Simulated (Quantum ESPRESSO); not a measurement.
# Angle-resolved view of monolayer P, part 4 of 7

Wanted: the bands by layer, the work function or ionisation potential, and valence spectra of monolayer P.

Quantum ESPRESSO 7.5; DFT, PBE, plane waves, ultrasoft GBRV pseudopotentials, scalar-relativistic.

So far, gap on the k-mesh (eV): step 3 (relaxation) 0.720; step 4 (self-consistent run) 0.720.

**6. Projected DOS and spectra**

projwfc.x splits the states by atom and shell, which the spectra need, since each shell has its own cross section.

Contents of projwfc.in:

```
&projwfc
  prefix = 'pes'
  outdir = './tmp'
  filpdos = 'pes'
  ngauss = 0
  degauss = 0.00882
  DeltaE = 0.05
  Emin = -30.89
  Emax = 11.11
/
```

On the command line:

```
$ OMP_NUM_THREADS=1 mpirun -n 8 projwfc.x -in projwfc.in > projwfc.out
```

The log of the run:

```text
[banner, memory and clock lines left out]
Program PROJWFC v.7.5 starts

          URL

     ./tmp/pes.save/

     IMPORTANT: XC functional enforced from input :
     Exchange-correlation= PBE
                           (   1   4   3   4   0   0   0)
     Any further DFT definition will be discarded
     Please, verify this is what you really want

     negative rho (up, down):  2.646E-04 0.000E+00

     Gaussian broadening (read from input): ngauss,degauss=   0    0.008820

     Calling projwave ....
     one sub-group per band group will be used

     linear algebra parallelized on   4 procs

  Problem Sizes
  natomwfc =           16
  nx       =            8
  nbnd     =           18
  nkstot   =           20
  npwx     =          925
  nkb      =           72

     Atomic states used for projection
     (read from pseudopotential files):

     state #   1: atom   1 (P  ), wfc  1 (l=0 m= 1)
     state #   2: atom   1 (P  ), wfc  2 (l=1 m= 1)
     state #   3: atom   1 (P  ), wfc  2 (l=1 m= 2)
     state #   4: atom   1 (P  ), wfc  2 (l=1 m= 3)
     state #   5: atom   2 (P  ), wfc  1 (l=0 m= 1)
     state #   6: atom   2 (P  ), wfc  2 (l=1 m= 1)
     state #   7: atom   2 (P  ), wfc  2 (l=1 m= 2)
     state #   8: atom   2 (P  ), wfc  2 (l=1 m= 3)
     state #   9: atom   3 (P  ), wfc  1 (l=0 m= 1)
     state #  10: atom   3 (P  ), wfc  2 (l=1 m= 1)
     state #  11: atom   3 (P  ), wfc  2 (l=1 m= 2)
     state #  12: atom   3 (P  ), wfc  2 (l=1 m= 3)
     state #  13: atom   4 (P  ), wfc  1 (l=0 m= 1)
     state #  14: atom   4 (P  ), wfc  2 (l=1 m= 1)
     state #  15: atom   4 (P  ), wfc  2 (l=1 m= 2)
     state #  16: atom   4 (P  ), wfc  2 (l=1 m= 3)

 k =   0.0000000000  0.0000000000  0.0000000000
==== e(   1) =   -16.44038 eV ====
     psi = 0.221*[#   1]+0.221*[#   5]+0.221*[#   9]+0.221*[#  13]+0.023*[#   2]
          +0.023*[#   6]+0.023*[#  10]+0.023*[#  14]+0.005*[#   3]+0.005*[#   7]
          +0.005*[#  11]+0.005*[#  15]
    |psi|^2 = 0.998
==== e(   2) =   -13.80248 eV ====
     psi = 0.197*[#   1]+0.197*[#   5]+0.197*[#   9]+0.197*[#  13]+0.033*[#   3]
          +0.033*[#   7]+0.033*[#  11]+0.033*[#  15]+0.018*[#   2]+0.018*[#   6]
          +0.018*[#  10]+0.018*[#  14]
    |psi|^2 = 0.993
==== e(   3) =   -10.26836 eV ====
     psi = 0.169*[#   1]+0.169*[#   5]+0.169*[#   9]+0.169*[#  13]+0.048*[#   3]
          +0.048*[#   7]+0.048*[#  11]+0.048*[#  15]+0.032*[#   2]+0.032*[#   6]
          +0.032*[#  10]+0.032*[#  14]
    |psi|^2 = 0.993
==== e(   4) =    -7.05039 eV ====
     psi = 0.184*[#   2]+0.184*[#   6]+0.184*[#  10]+0.184*[#  14]+0.048*[#   3]
          +0.048*[#   7]+0.048*[#  11]+0.048*[#  15]+0.011*[#   1]+0.011*[#   5]
          +0.011*[#   9]+0.011*[#  13]
    |psi|^2 = 0.973
==== e(   5) =    -5.96058 eV ====
     psi = 0.168*[#   3]+0.168*[#   7]+0.168*[#  11]+0.168*[#  15]+0.069*[#   2]
          +0.069*[#   6]+0.069*[#  10]+0.069*[#  14]+0.008*[#   1]+0.008*[#   5]
          +0.008*[#   9]+0.008*[#  13]
    |psi|^2 = 0.979
==== e(   6) =    -5.76785 eV ====
     psi = 0.175*[#   1]+0.175*[#   5]+0.175*[#   9]+0.175*[#  13]+0.049*[#   3]
          +0.049*[#   7]+0.049*[#  11]+0.049*[#  15]+0.024*[#   2]+0.024*[#   6]
          +0.024*[#  10]+0.024*[#  14]
    |psi|^2 = 0.993
==== e(   7) =    -4.77098 eV ====
     psi = 0.245*[#   4]+0.245*[#   8]+0.245*[#  12]+0.245*[#  16]
    |psi|^2 = 0.980
==== e(   8) =    -3.13730 eV ====
     psi = 0.190*[#   3]+0.190*[#   7]+0.190*[#  11]+0.190*[#  15]+0.038*[#   2]
          +0.038*[#   6]+0.038*[#  10]+0.038*[#  14]+0.018*[#   1]+0.018*[#   5]
          +0.018*[#   9]+0.018*[#  13]
    |psi|^2 = 0.982
==== e(   9) =    -3.06007 eV ====
     psi = 0.241*[#   4]+0.241*[#   8]+0.241*[#  12]+0.241*[#  16]
    |psi|^2 = 0.962
==== e(  10) =    -1.24751 eV ====
     psi = 0.200*[#   2]+0.200*[#   6]+0.200*[#  10]+0.200*[#  14]+0.026*[#   3]
          +0.026*[#   7]+0.026*[#  11]+0.026*[#  15]+0.012*[#   1]+0.012*[#   5]
          +0.012*[#   9]+0.012*[#  13]
    |psi|^2 = 0.951
==== e(  11) =    -0.52740 eV ====
     psi = 0.152*[#   2]+0.152*[#   6]+0.152*[#  10]+0.152*[#  14]+0.044*[#   3]
          +0.044*[#   7]+0.044*[#  11]+0.044*[#  15]+0.038*[#   1]+0.038*[#   5]
          +0.038*[#   9]+0.038*[#  13]
    |psi|^2 = 0.935
==== e(  12) =     0.26508 eV ====
     psi = 0.098*[#   3]+0.098*[#   7]+0.098*[#  11]+0.098*[#  15]+0.051*[#   1]
          +0.051*[#   5]+0.051*[#   9]+0.051*[#  13]+0.015*[#   2]+0.015*[#   6]
          +0.015*[#  10]+0.015*[#  14]
    |psi|^2 = 0.652
==== e(  13) =     1.42629 eV ====
     psi = 0.159*[#   3]+0.159*[#   7]+0.159*[#  11]+0.159*[#  15]+0.043*[#   1]
          +0.043*[#   5]+0.043*[#   9]+0.043*[#  13]+0.004*[#   2]+0.004*[#   6]
          +0.004*[#  10]+0.004*[#  14]
    |psi|^2 = 0.822
==== e(  14) =     2.19635 eV ====
     psi = 0.241*[#   4]+0.241*[#   8]+0.241*[#  12]+0.241*[#  16]
    |psi|^2 = 0.964
==== e(  15) =     3.05111 eV ====
     psi = 0.002*[#   3]+0.002*[#   7]+0.002*[#  11]+0.002*[#  15]
    |psi|^2 = 0.010
==== e(  16) =     3.12535 eV ====
     psi = 0.002*[#   3]+0.002*[#   7]+0.002*[#  11]+0.002*[#  15]
    |psi|^2 = 0.012
[...]
psi = 0.001*[#   3]+0.001*[#   7]+0.001*[#  11]+0.001*[#  15]
[...]
psi = 0.001*[#   2]+0.001*[#   6]+0.001*[#  10]+0.001*[#  14]
[...]
k =   0.0000000000  0.1671851034  0.0000000000
[...]
psi = 0.209*[#   1]+0.209*[#   5]+0.209*[#   9]+0.209*[#  13]+0.022*[#   2]
          +0.022*[#   6]+0.022*[#  10]+0.022*[#  14]+0.013*[#   4]+0.013*[#   8]
          +0.013*[#  12]+0.013*[#  16]+0.005*[#   3]+0.005*[#   7]+0.005*[#  11]
          +0.005*[#  15]
[...]
psi = 0.190*[#   1]+0.190*[#   5]+0.190*[#   9]+0.190*[#  13]+0.032*[#   3]
          +0.032*[#   7]+0.032*[#  11]+0.032*[#  15]+0.016*[#   2]+0.016*[#   6]
          +0.016*[#  10]+0.016*[#  14]+0.010*[#   4]+0.010*[#   8]+0.010*[#  12]
          +0.010*[#  16]
[...]
psi = 0.175*[#   1]+0.175*[#   5]+0.175*[#   9]+0.175*[#  13]+0.037*[#   3]
          +0.037*[#   7]+0.037*[#  11]+0.037*[#  15]+0.031*[#   2]+0.031*[#   6]
[...]
+0.004*[#  16]
[...]
psi = 0.183*[#   2]+0.183*[#   6]+0.183*[#  10]+0.183*[#  14]+0.049*[#   3]
[...]
+0.002*[#  16]
[...]
psi = 0.182*[#   1]+0.182*[#   5]+0.182*[#   9]+0.182*[#  13]+0.022*[#   4]
[...]
+0.021*[#  15]
[...]
+0.008*[#   9]+0.008*[#  13]
[...]
+0.028*[#   7]+0.028*[#  11]+0.028*[#  15]
[...]
+0.003*[#  14]
[...]
+0.019*[#   9]+0.019*[#  13]
[...]
+0.011*[#  11]+0.011*[#  15]
[...]
+0.035*[#   9]+0.035*[#  13]
[...]
+0.004*[#  11]+0.004*[#  15]
[...]
+0.003*[#  14]
[...]
+0.002*[#  14]
[...]
+0.001*[#   8]+0.001*[#  12]+0.001*[#  16]
[...]
+0.010*[#   5]+0.010*[#   9]+0.010*[#  13]
[...]
+0.001*[#   7]+0.001*[#  11]+0.001*[#  15]
[...]
k =   0.0000000000  0.3343702068  0.0000000000
[...]
+0.003*[#  15]
[...]
+0.013*[#  14]
[...]
+0.014*[#  15]
[...]
+0.004*[#  13]
[...]
+0.004*[#  13]
[...]
+0.014*[#  14]
[...]
+0.011*[#  16]
[...]
+0.022*[#  14]
[...]
+0.001*[#  12]+0.001*[#  15]+0.001*[#  16]
[...]
+0.002*[#   7]+0.002*[#  11]+0.002*[#  15]
[...]
k =   0.0000000000  0.5015553102  0.0000000000
[...]
+0.001*[#   7]+0.001*[#  11]+0.001*[#  15]
[...]
+0.002*[#   7]+0.002*[#  11]+0.002*[#  15]
[...]
k =   0.0000000000 -0.6687404136  0.0000000000
[...]
+0.003*[#   5]+0.003*[#   9]+0.003*[#  13]
[...]
+0.003*[#   5]+0.003*[#   9]+0.003*[#  13]
[...]
k =   0.1666666667  0.0000000000  0.0000000000
[...]
psi = 0.245*[#   4]+0.245*[#   8]+0.245*[#  12]+0.245*[#  16]
[...]
psi = 0.241*[#   4]+0.241*[#   8]+0.241*[#  12]+0.241*[#  16]
[...]
psi = 0.238*[#   4]+0.238*[#   8]+0.238*[#  12]+0.238*[#  16]
[...]
+0.002*[#   6]+0.002*[#  10]+0.002*[#  14]
[...]
psi = 0.219*[#   4]+0.219*[#   8]+0.219*[#  12]+0.219*[#  16]
[...]
k =   0.1666666667  0.1671851034  0.0000000000
[...]
+0.002*[#   6]+0.002*[#  10]+0.002*[#  14]
[...]
k =   0.1666666667  0.3343702068  0.0000000000
[...]
k =   0.1666666667  0.5015553102  0.0000000000
[...]
k =   0.1666666667 -0.6687404136  0.0000000000
[...]
k =   0.3333333333  0.0000000000  0.0000000000
[...]
psi = 0.244*[#   4]+0.244*[#   8]+0.244*[#  12]+0.244*[#  16]
[...]
psi = 0.242*[#   4]+0.242*[#   8]+0.242*[#  12]+0.242*[#  16]
[...]
psi = 0.234*[#   4]+0.234*[#   8]+0.234*[#  12]+0.234*[#  16]
[...]
psi = 0.221*[#   4]+0.221*[#   8]+0.221*[#  12]+0.221*[#  16]
[...]
+0.001*[#   6]+0.001*[#  10]+0.001*[#  14]
[...]
k =   0.3333333333  0.1671851034  0.0000000000
[...]
+0.002*[#   6]+0.002*[#  10]+0.002*[#  14]
[...]
k =   0.3333333333  0.3343702068  0.0000000000
[...]
psi = 0.004*[#   2]+0.004*[#   6]+0.004*[#  10]+0.004*[#  14]
[...]
k =   0.3333333333  0.5015553102  0.0000000000
[...]
k =   0.3333333333 -0.6687404136  0.0000000000
[...]
k =  -0.5000000000  0.0000000000  0.0000000000
[...]
psi = 0.243*[#   4]+0.243*[#   8]+0.243*[#  12]+0.243*[#  16]
[...]
psi = 0.243*[#   4]+0.243*[#   8]+0.243*[#  12]+0.243*[#  16]
[...]
psi = 0.229*[#   4]+0.229*[#   8]+0.229*[#  12]+0.229*[#  16]
[...]
psi = 0.229*[#   4]+0.229*[#   8]+0.229*[#  12]+0.229*[#  16]
[...]
k =  -0.5000000000  0.1671851034  0.0000000000
[...]
k =  -0.5000000000  0.3343702068  0.0000000000
[...]
+0.023*[#   9]+0.023*[#  13]
[...]
+0.023*[#   9]+0.023*[#  13]
[...]
k =  -0.5000000000  0.5015553102  0.0000000000
[...]
k =  -0.5000000000 -0.6687404136  0.0000000000
[...]
+0.021*[#  10]+0.021*[#  14]
[...]
+0.021*[#  10]+0.021*[#  14]
[...]
+0.063*[#  10]+0.063*[#  14]
[...]
+0.063*[#  10]+0.063*[#  14]
[...]
+0.020*[#  16]
[...]
+0.020*[#  16]
[...]
==== e(  11) =     1.14887 eV ====
     psi = 0.136*[#   2]+0.136*[#   6]+0.136*[#  10]+0.136*[#  14]+0.027*[#   1]
[...]
+0.007*[#  16]
    |psi|^2 = 0.710
==== e(  12) =     1.14887 eV ====
     psi = 0.136*[#   2]+0.136*[#   6]+0.136*[#  10]+0.136*[#  14]+0.027*[#   1]
[...]
+0.007*[#  16]
    |psi|^2 = 0.710
==== e(  13) =     3.06466 eV ====
     psi = 0.115*[#   3]+0.115*[#   7]+0.115*[#  11]+0.115*[#  15]+0.095*[#   4]
[...]
+0.007*[#   9]+0.007*[#  13]
    |psi|^2 = 0.872
==== e(  14) =     3.06466 eV ====
     psi = 0.115*[#   3]+0.115*[#   7]+0.115*[#  11]+0.115*[#  15]+0.095*[#   4]
[...]
+0.007*[#   9]+0.007*[#  13]
    |psi|^2 = 0.872
==== e(  15) =     4.45730 eV ====
     psi = 0.053*[#   4]+0.053*[#   8]+0.053*[#  12]+0.053*[#  16]+0.038*[#   3]
          +0.038*[#   7]+0.038*[#  11]+0.038*[#  15]+0.004*[#   1]+0.004*[#   5]
          +0.004*[#   9]+0.004*[#  13]+0.001*[#   2]+0.001*[#   6]+0.001*[#  10]
          +0.001*[#  14]
    |psi|^2 = 0.387
==== e(  16) =     4.45730 eV ====
     psi = 0.053*[#   4]+0.053*[#   8]+0.053*[#  12]+0.053*[#  16]+0.038*[#   3]
          +0.038*[#   7]+0.038*[#  11]+0.038*[#  15]+0.004*[#   1]+0.004*[#   5]
          +0.004*[#   9]+0.004*[#  13]+0.001*[#   2]+0.001*[#   6]+0.001*[#  10]
          +0.001*[#  14]
    |psi|^2 = 0.387
==== e(  17) =     4.85011 eV ====
     psi = 0.051*[#   2]+0.051*[#   6]+0.051*[#  10]+0.051*[#  14]+0.006*[#   3]
          +0.006*[#   7]+0.006*[#  11]+0.006*[#  15]+0.002*[#   4]+0.002*[#   8]
          +0.002*[#  12]+0.002*[#  16]+0.001*[#   1]+0.001*[#   5]+0.001*[#   9]
          +0.001*[#  13]
    |psi|^2 = 0.242
==== e(  18) =     4.85011 eV ====
     psi = 0.051*[#   2]+0.051*[#   6]+0.051*[#  10]+0.051*[#  14]+0.006*[#   3]
          +0.006*[#   7]+0.006*[#  11]+0.006*[#  15]+0.002*[#   4]+0.002*[#   8]
          +0.002*[#  12]+0.002*[#  16]+0.001*[#   1]+0.001*[#   5]+0.001*[#   9]
          +0.001*[#  13]
    |psi|^2 = 0.242

Lowdin Charges:

     Atom #   1: total charge =   4.9156, s =  1.6321,
     Atom #   1: total charge =   4.9156, p =  3.2836, pz=  1.1887, px=  1.1223, py=  0.9725,
     Atom #   2: total charge =   4.9156, s =  1.6321,
     Atom #   2: total charge =   4.9156, p =  3.2836, pz=  1.1887, px=  1.1223, py=  0.9725,
     Atom #   3: total charge =   4.9156, s =  1.6321,
     Atom #   3: total charge =   4.9156, p =  3.2836, pz=  1.1887, px=  1.1223, py=  0.9725,
     Atom #   4: total charge =   4.9156, s =  1.6321,
     Atom #   4: total charge =   4.9156, p =  3.2836, pz=  1.1887, px=  1.1223, py=  0.9725,
     Spilling Parameter:   0.0169
```

Wall time 0.81 s (8 MPI ranks of Arm Neoverse V2, shared host).

Numbers from this step:

```
zero of energy                                 : valence-band maximum
gap from the DOS mesh                          : 0.72 eV
share of occupied states in no projected shell : 0.0161 of the occupied states in the window
```

The DOS has structure finer than the step of the table below, so its rows give means over 0.5 eV, whole bins alone (the curve runs from -15.5 to 5.07 eV). Peaks (eV: height): total -9.23: 3.45, -3.43: 4.20, 1.87: 3.7, 2.57: 4.38, 2.97: 4.00, 3.67: 3.60, 4.47: 4.57; P 3p -5.03: 2.78, -3.43: 3.67, -1.53: 2.80, 1.87: 2.69, 2.57: 3.25, 2.97: 2.82, 3.67: 2.79; P 3s -14.43: 1.10, -13.03: 1.12, -12.53: 1.84, -11.93: 1.48, -9.73: 1.31, -9.23: 2.12, -8.53: 1.33.

The DOS by E, zero at the valence-band maximum; means over each step; values in states/eV/cell:

```
E (eV)   total    P 3p     P 3s
 -15.0   0.679   0.113    0.564
 -14.5   0.920   0.217    0.700
 -14.0   0.777   0.202    0.573
 -13.5   0.911   0.259    0.649
 -13.0    1.01   0.265    0.740
 -12.5    1.64   0.426     1.21
 -12.0    1.41   0.364     1.04
 -11.5   0.398   0.109    0.287
 -11.0   0.352   0.112    0.237
 -10.5   0.361   0.133    0.224
 -10.0   0.751   0.295    0.448
  -9.5    1.63   0.603     1.01
  -9.0    1.40   0.536    0.856
  -8.5    1.14   0.496    0.632
  -8.0   0.516   0.209    0.300
  -7.5   0.819   0.408    0.399
  -7.0  0.0325  0.0140   0.0180
  -6.5   0.781   0.448    0.320
  -6.0    1.36    1.16    0.169
  -5.5    1.67    1.55   0.0810
  -5.0    2.69    2.39    0.239
  -4.5    1.83    1.44    0.357
  -4.0    1.84    1.51    0.292
  -3.5    2.57    2.24    0.278
  -3.0    2.69    2.40    0.239
  -2.5    1.15    1.03   0.0869
  -2.0    2.41    2.05    0.293
  -1.5    2.93    2.47    0.392
  -1.0    2.30    1.94    0.290
  -0.5   0.676   0.571   0.0822
   0.0   0.329   0.289   0.0280
   0.5  0.0653  0.0515  0.00964
   1.0   0.636   0.498   0.0790
   1.5    1.99    1.43    0.301
   2.0    2.45    1.79    0.343
   2.5    3.65    2.71    0.386
   3.0    3.42    2.49    0.310
   3.5    3.10    2.39    0.229
   4.0    1.94    1.33    0.167
   4.5    3.39    1.73    0.142
```

This run's widths, added to any smearing of the DOS itself: Gaussian 0.15 eV, Lorentzian 0.1 eV. The intensity by binding energy, zero at the valence-band maximum; values in % of the maximum within 13 eV:

| binding energy (eV) | 21.2 eV | 40.8 eV | 1486.7 eV | 9251.7 eV |
| --- | --- | --- | --- | --- |
| -1 | 0.591 | 0.491 | 0.337 | 0.214 |
| 0 | 11.6 | 8.39 | 5.22 | 2.68 |
| 1 | 60.5 | 48.4 | 32.6 | 19.9 |
| 2 | 70.0 | 56.5 | 38.3 | 23.6 |
| 3 | 81.6 | 59.4 | 37.2 | 19.3 |
| 4 | 56.3 | 47.9 | 33.6 | 22.1 |
| 5 | 76.7 | 55.7 | 34.7 | 17.9 |
| 6 | 35.8 | 29.4 | 20.2 | 12.7 |
| 7 | 2.40 | 3.63 | 3.27 | 2.97 |
| 8 | 11.6 | 26.2 | 25.8 | 25.5 |
| 9 | 20.3 | 49.1 | 49.0 | 48.9 |
| 10 | 10.8 | 25.6 | 25.4 | 25.3 |
| 11 | 5.14 | 16.7 | 17.1 | 17.4 |
| 12 | - | 67.0 | 69.9 | 72.2 |
| 13 | - | 49.2 | 51.2 | 52.8 |
| 14 | - | 33.2 | 34.6 | 35.7 |
| 15 | - | 35.6 | 38.0 | 39.9 |

Maxima picked by a test of local sharpness, so broad peaks and shoulders can be missing; peaks within 0.45 eV of a curve's cut are left out. Valence peaks, by row, the first 40 of 56 rows:

| photon energy (eV) | binding energy (eV) | height (% of the maximum within 13 eV) | main shell | its share (%) |
| --- | --- | --- | --- | --- |
| 21.2 | 10.45 | 8.276 | P 3p | 74.11 |
| 21.2 | 9.702 | 29.07 | P 3p | 73.96 |
| 21.2 | 9.202 | 40.73 | P 3p | 74.37 |
| 21.2 | 8.502 | 27.72 | P 3p | 78.43 |
| 21.2 | 8.002 | 12.03 | P 3p | 77.16 |
| 21.2 | 7.552 | 22.38 | P 3p | 82.83 |
| 21.2 | 6.402 | 21.2 | P 3p | 90.08 |
| 21.2 | 5.752 | 63.31 | P 3p | 98.72 |
| 21.2 | 5.052 | 78.91 | P 3p | 98.18 |
| 21.2 | 4.452 | 52.22 | P 3p | 94.56 |
| 21.2 | 3.952 | 59.37 | P 3p | 96.14 |
| 21.2 | 3.352 | 100 | P 3p | 97.53 |
| 21.2 | 1.552 | 83.73 | P 3p | 96.68 |
| 21.2 | 0.1025 | 13.97 | P 3p | 97.74 |
| 40.8 | 14.4 | 51.07 | P 3s | 90.18 |
| 40.8 | 13.85 | 47.99 | P 3s | 89.16 |
| 40.8 | 13.1 | 58.13 | P 3s | 89 |
| 40.8 | 12.5 | 84.83 | P 3s | 89.47 |
| 40.8 | 11.95 | 70.39 | P 3s | 89.58 |
| 40.8 | 9.702 | 72.44 | P 3s | 82.96 |
| 40.8 | 9.202 | 100 | P 3s | 82.64 |
| 40.8 | 8.502 | 59.82 | P 3s | 79.18 |
| 40.8 | 5.002 | 55.95 | P 3p | 77.46 |
| 40.8 | 4.452 | 50.74 | P 3p | 55.71 |
| 40.8 | 3.952 | 50.81 | P 3p | 64.29 |
| 40.8 | 3.352 | 75.37 | P 3p | 74.06 |
| 40.8 | 1.952 | 58.65 | P 3p | 68.87 |
| 40.8 | 1.552 | 68.29 | P 3p | 67.85 |
| 1487 | 14.95 | 40.65 | P 3s | 96.97 |
| 1487 | 14.4 | 53.5 | P 3s | 95.5 |
| 1487 | 13.85 | 49.96 | P 3s | 95.01 |
| 1487 | 13.1 | 60.46 | P 3s | 94.93 |
| 1487 | 12.5 | 88.48 | P 3s | 95.16 |
| 1487 | 11.95 | 73.46 | P 3s | 95.21 |
| 1487 | 9.702 | 72.58 | P 3s | 91.85 |
| 1487 | 9.202 | 100 | P 3s | 91.68 |
| 1487 | 8.502 | 58.52 | P 3s | 89.79 |
| 1487 | 7.552 | 38.86 | P 3s | 86.89 |
| 1487 | 4.452 | 38.48 | P 3s | 64.77 |
| 1487 | 3.352 | 48.46 | P 3p | 55.24 |

The intensity has structure finer than the step of the table below, so its rows give means over 1 eV, whole bins alone (the curve runs from -15.5 to 1.47 eV). Peaks (eV: height): P K-beta -9.2: 26.1, -5.0: 84.1, -3.2: 99.9, -1.6: 92.8; P K-beta, E along x -9.1: 30.0, -5.0: 83.7, -3.2: 112, -1.6: 93.2; P K-beta, E along y -9.7: 33.1, -5.1: 93.7, -3.3: 93.4; P K-beta, E along z -3.1: 96.5, -1.4: 144; P L2,3 -14.4: 56.3, -13.1: 66.6, -12.4: 94.5, -9.2: 97.7.

Shapes are the site's partial DOS without matrix elements, which overweights lines from ligand s bands. The intensity by emission energy less the core level's binding energy, zero at the valence-band maximum; means over each step; values in % of the unpolarised maximum:

| emission energy less the core level's binding energy (eV) | P K-beta | P K-beta, E along x | P K-beta, E along y | P K-beta, E along z | P L2,3 |
| --- | --- | --- | --- | --- | --- |
| -15 | 5.20 | 5.40 | 4.38 | 5.80 | 31.2 |
| -14 | 10.1 | 11.5 | 10.6 | 8.10 | 45.5 |
| -13 | 13.4 | 15.6 | 15.0 | 9.51 | 59.5 |
| -12 | 13.5 | 11.6 | 18.8 | 10.1 | 64.2 |
| -11 | 8.32 | 6.05 | 13.1 | 5.83 | 18.4 |
| -10 | 16.3 | 13.3 | 24.8 | 11.0 | 39.8 |
| -9 | 22.9 | 26.6 | 20.4 | 21.9 | 59.2 |
| -8 | 17.4 | 19.0 | 16.8 | 16.5 | 30.1 |
| -7 | 16.9 | 18.4 | 14.4 | 18.0 | 12.5 |
| -6 | 49.4 | 49.7 | 60.4 | 38.1 | 13.2 |
| -5 | 78.0 | 78.0 | 87.0 | 69.1 | 15.9 |
| -4 | 74.3 | 77.0 | 72.8 | 73.1 | 21.2 |
| -3 | 87.8 | 97.0 | 81.3 | 85.2 | 16.5 |
| -2 | 81.6 | 81.4 | 55.5 | 108 | 19.1 |
| -1 | 69.8 | 69.8 | 22.6 | 117 | 18.9 |
| 0 | 19.8 | 19.6 | 5.26 | 34.4 | 2.22 |

(Continued in part 5 of 7.)

[Logs are printed without paths, hosts, clocks, repeated set-up lines and the standing remarks that a program may print on its own settings, such as how far it seeks lower states.]

[Hosts, paths, dates, database ids (printed as entryN), source tags and the programs' standing remarks are cut or masked in the printed files.]

[Maps of the electrostatic potential energy from the unnamed code leave out the sawtooth potential of an applied field or a dipole correction, so their vacuum need not be flat; work functions include it.]
